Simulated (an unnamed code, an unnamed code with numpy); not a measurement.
# BN under biaxial strain, [001] free, part 3 of 3

How do the gap, the valleys and the masses of BN change in a film strained to its substrate, grown along [001]? The cell was relaxed beforehand at this level; its volume lies 1.4 % under that of the starting entry.

unnamed code; DFT r2SCAN, scalar-relativistic, plane waves, PAW; PAW set soft_1.

So far, gap on the ground-state mesh (eV): step 2 (tighter thresholds) 4.99; step 12 (band edges, strain +1 %) 4.72; step 14 (band edges, strain -1.5 %) 4.82; step 16 (band edges, strain +1.5 %) 4.59; step 18 (band edges, strain -2 %) 4.76.

## (19) Cell, strain +2 %

input.yaml

```yaml
crystal:
  lattice:
    - [0.0, 1.8405221316, 1.7889926883]
    - [1.8405221316, 0.0, 1.7889926883]
    - [1.8405221316, 1.8405221316, 0.0]
  atoms:
    - { symbol: B, position: [0.0, 0.0, 0.0] }
    - { symbol: "N", position: [0.25, 0.25, 0.25] }
kpoints:
  mp_grid: { grid: [8, 8, 8] }
hamiltonian:
  xc: r2scan
  pseudopotentials: { kind: paw, paw: { folder: soft_1 } }
scf:
  occupations: { method: gaussian, width: 0.02 }
output:
  forces: true
  stress: true
  eigenvalues: true
```

Started as:

```console
dft run input.yaml --threads 4 --pin off --max-ram 9216MiB --backend cpu --events-out ev --progress --plain --runs-dir out
```

Numbers of over 12 decimals in the logs are rounded to 6 here.

Log:

```text
[...]
Crystal: 2 atoms, lattice volume = 12.121 Å³
Basis set: ecut = 500 eV, 323 PW (Γ), exchange–correlation on 80×80×80 points (64 copies of the dense FFT grid, shifted against one another)
Bands: 8, of which v1, the nominal top of the filled ones, is band 4 counted from 1 (3 counted from 0)
Symmetry: 8 space group operations
[...]
k-points: 59 of 512 (time reversal used)
[...]
Free energy (F): -543.983242 eV
[...]
Internal energy: -543.983242 eV  (E = F + TS)
E sigma→0 (E₀):  -543.983242 eV
Fermi energy:    12.995783 eV
[...]
--- Stress (GPa, compression-positive) ---
      -17.178604      -0.000000       0.000000
       -0.000000     -17.178604       0.000000
       -0.000000       0.000000      -0.016291
  P = ⅓ Tr σ = -11.4578 GPa (-114.578 kbar)
--- Band table (eV; the first three rows and the last of 59) ---
[...]
[key lines of the parts left out:]
SCF converged after 7 iterations
```

Wall time 0.6 s (4 threads of Arm Neoverse V2, shared host); peak memory 0.35 GiB; 1.9 s of CPU time.

With a free strain of -0.86 %, built into this cell, the stress on the free axis is gone.

## (20) Band edges, strain +2 %

input.yaml, the sections that differ from step 19:

```yaml
scf:
  occupations: { method: gaussian, width: 0.01 }
  n_extra_bands: 8
output:
  eigenvalues: true
  eigenstates:
    kpoints:
      - [0.0, 0.5, 0.5]
      - [0.0, 0.502343426, 0.502343426]
      - [0.002343426, 0.5, 0.502343426]
      - [0.002277816, 0.502277816, 0.5]
      - [0.001657052, 0.501657052, 0.503314104]
      - [-0.001657052, 0.501657052, 0.5]
      - [0.001610659, 0.503267711, 0.501657052]
      - [-0.001610659, 0.500046393, 0.501657052]
      [... 151 more points cut here ...]
checkpoint:
  read: start.run
  write: ck
  compress: false
  write_wavefunctions: false
  write_every: 100000
# crystal, kpoints, hamiltonian: as in step 19
```

Log:

```text
[...]
Crystal: 2 atoms, lattice volume = 12.121 Å³
Basis set: ecut = 500 eV, 323 PW (Γ), exchange–correlation on 80×80×80 points (64 copies of the dense FFT grid, shifted against one another)
Bands: 12, of which v1, the nominal top of the filled ones, is band 4 counted from 1 (3 counted from 0)
Symmetry: 8 space group operations
[...]
k-points: 59 of 512 (time reversal used)
[...]
Fermi energy:    12.995757 eV
[...]
--- Band table (eV; the first three rows and the last of 59) ---
  k-point 0: bands = [-10.4064, 10.4994, 10.4994, 10.7670, 19.8869, 20.0896, 20.0896, 21.1529, ... 4 higher]
  k-point 1: bands = [-10.0225, 8.6581, 10.0953, 10.3271, 20.1969, 20.6361, 20.6550, 22.4881, ... 4 higher]
  k-point 2: bands = [-8.9131, 4.9771, 9.2925, 9.6145, 20.5263, 21.5452, 21.6740, 24.7714, ... 4 higher]
  k-point 58: bands = [-4.6440, 1.7202, 5.3707, 5.3707, 15.2246, 19.8001, 29.5101, 29.5101, ... 4 higher]
[key lines of the parts left out:]
SCF converged after 2 iterations
Free energy (F): -543.983242 eV
```

The job ended after 1.1 s (4 threads; peak memory 0.33 GiB; 3.7 s of CPU time).

Principal masses from central differences at 0.008 and 0.03 1/Å; none where several bands meet, where no mass tensor could be fitted or where the gap at the point is too small for a parabola. Band extrema:

| band | point | k1 | k2 | k3 | valleys in the zone | degeneracy | E - E_VBM (eV) | direct gap there (eV) | m1 (m_e) | m2 (m_e) | m3 (m_e) | DOS mass of one valley (m_e) | conductivity mass (m_e) | non-parabolicity (1/eV) |
| --- | --- | --- | --- | --- | --- | --- | --- | --- | --- | --- | --- | --- | --- | --- |
| conduction | X | 0 | 0.5 | 0.5 | 2 | 1 | 4.944 | 9.942 | 0.289 | 0.294 | 0.906 | 0.425 | 0.377 | - |
| conduction | X | 0.5 | 0.5 | 0 | 1 | 1 | 4.458 | 9.854 | 0.298 | 0.298 | 0.842 | 0.421 | 0.38 | - |
| valence | Γ | 0 | 0 | 0 | 1 | 1 | 0 | 9.12 | 0.479 | 0.509 | 0.509 | 0.499 | 0.498 | - |

The gap is 4.458 eV, -537 meV against the first member of the series.

## (21) The series

This step: DFT r2SCAN, scalar-relativistic, plane waves, PAW; PAW set soft_1 (unnamed code with numpy post-processing).

In-plane strain imposed, axis 001 free. Series, by row:

| imposed strain | strain of the first free axis | strain of the second free axis | pressure (GPa) | volume (Å³/atom) | gap (eV) | VBM | CBM | electron conductivity mass (m_e) | hole conductivity mass (m_e) | next valence level below the top (eV) | next conduction valley above the bottom (eV) |
| --- | --- | --- | --- | --- | --- | --- | --- | --- | --- | --- | --- |
| -0.02 | 0.00838 | - | 13.28 | 5.69 | 4.761 | Γ | X (0,0.5,0.5) | 0.372 | - | - | 0.5327 |
| -0.015 | 0.00631 | - | 9.77 | 5.736 | 4.821 | Γ | X (0,0.5,0.5) | 0.373 | - | - | 0.3952 |
| -0.01 | 0.00424 | - | 6.39 | 5.783 | 4.879 | Γ | X (0,0.5,0.5) | 0.373 | 0.674 | - | 0.261 |
| -0.005 | 0.00212 | - | 3.14 | 5.829 | 4.937 | Γ | X (0,0.5,0.5) | 0.374 | 0.718 | 0.0732 | 0.129 |
| 0 | 0 | - | 0 | 5.875 | 4.994 | Γ | X (0,-0.5,-0.5) | 0.375 | 0.648 | - | - |
| 0.005 | -0.00212 | - | -3.03 | 5.922 | 4.854 | Γ | X (0.5,0.5,0) | 0.376 | 0.502 | 0.0705 | 0.1259 |
| 0.01 | -0.00426 | - | -5.94 | 5.968 | 4.717 | Γ | X (0.5,0.5,0) | 0.377 | 0.505 | - | 0.2492 |
| 0.015 | -0.00641 | - | -8.75 | 6.014 | 4.585 | Γ | X (0.5,0.5,0) | 0.378 | 0.499 | - | 0.3694 |
| 0.02 | -0.00856 | - | -11.46 | 6.06 | 4.458 | Γ | X (0.5,0.5,0) | 0.38 | 0.498 | - | 0.4869 |

## (22) What came out

- strain -2 %: gap 4.761 eV, electron conductivity mass 0.372 mₑ
- strain -1.5 %: gap 4.821 eV, electron conductivity mass 0.373 mₑ
- strain -1 %: gap 4.879 eV, electron conductivity mass 0.373 mₑ
- strain -0.5 %: gap 4.937 eV, electron conductivity mass 0.374 mₑ
- strain +0 %: gap 4.994 eV, electron conductivity mass 0.375 mₑ
- strain +0.5 %: gap 4.854 eV, electron conductivity mass 0.376 mₑ
- strain +1 %: gap 4.717 eV, electron conductivity mass 0.377 mₑ
- strain +1.5 %: gap 4.585 eV, electron conductivity mass 0.378 mₑ
- strain +2 %: gap 4.458 eV, electron conductivity mass 0.38 mₑ

In words: Under compression the gap changes by -117 meV for each per cent of compression (line through 5 points, worst residual 1 meV). Under tension the gap changes by -268 meV for each per cent of tension (line through 5 points, worst residual 4 meV). At small strain the free axis responds with -0.42 times the imposed strain, which is −2C12/C11 in a cubic crystal. The strain splits the valence top: the next level lies 73 meV below it at -0.5 % and 70 meV below it at +0.5 %. Without spin–orbit coupling, spacings that are not well above its splitting, and the hole masses, are not those of the real crystal. The structure type is kept, and no dislocations or phase changes relieve the strain. Valleys keep the names that they have in the unstrained crystal. The electron mass in the table averages three directions; which valleys are lowest decides the masses in and across the plane. Masses in the series are curvatures where the edge is a single band and thermal averages where it is degenerate or crowded, so they are not all alike in kind. Semilocal functionals usually give gaps that are too small, and light masses that are too light along with them. The PAW files were made for PBE, whichever functional acts on the valence electrons.

[Launcher and loader lines and one remark on files are left out of these logs.]

[Logs are printed without paths, hosts, clocks, repeated set-up lines and the standing remarks that a program may print on its own settings, such as how far it seeks lower states.]

[Hosts, paths, dates, database ids (printed as entryN), source tags and the programs' standing remarks are cut or masked in the printed files.]
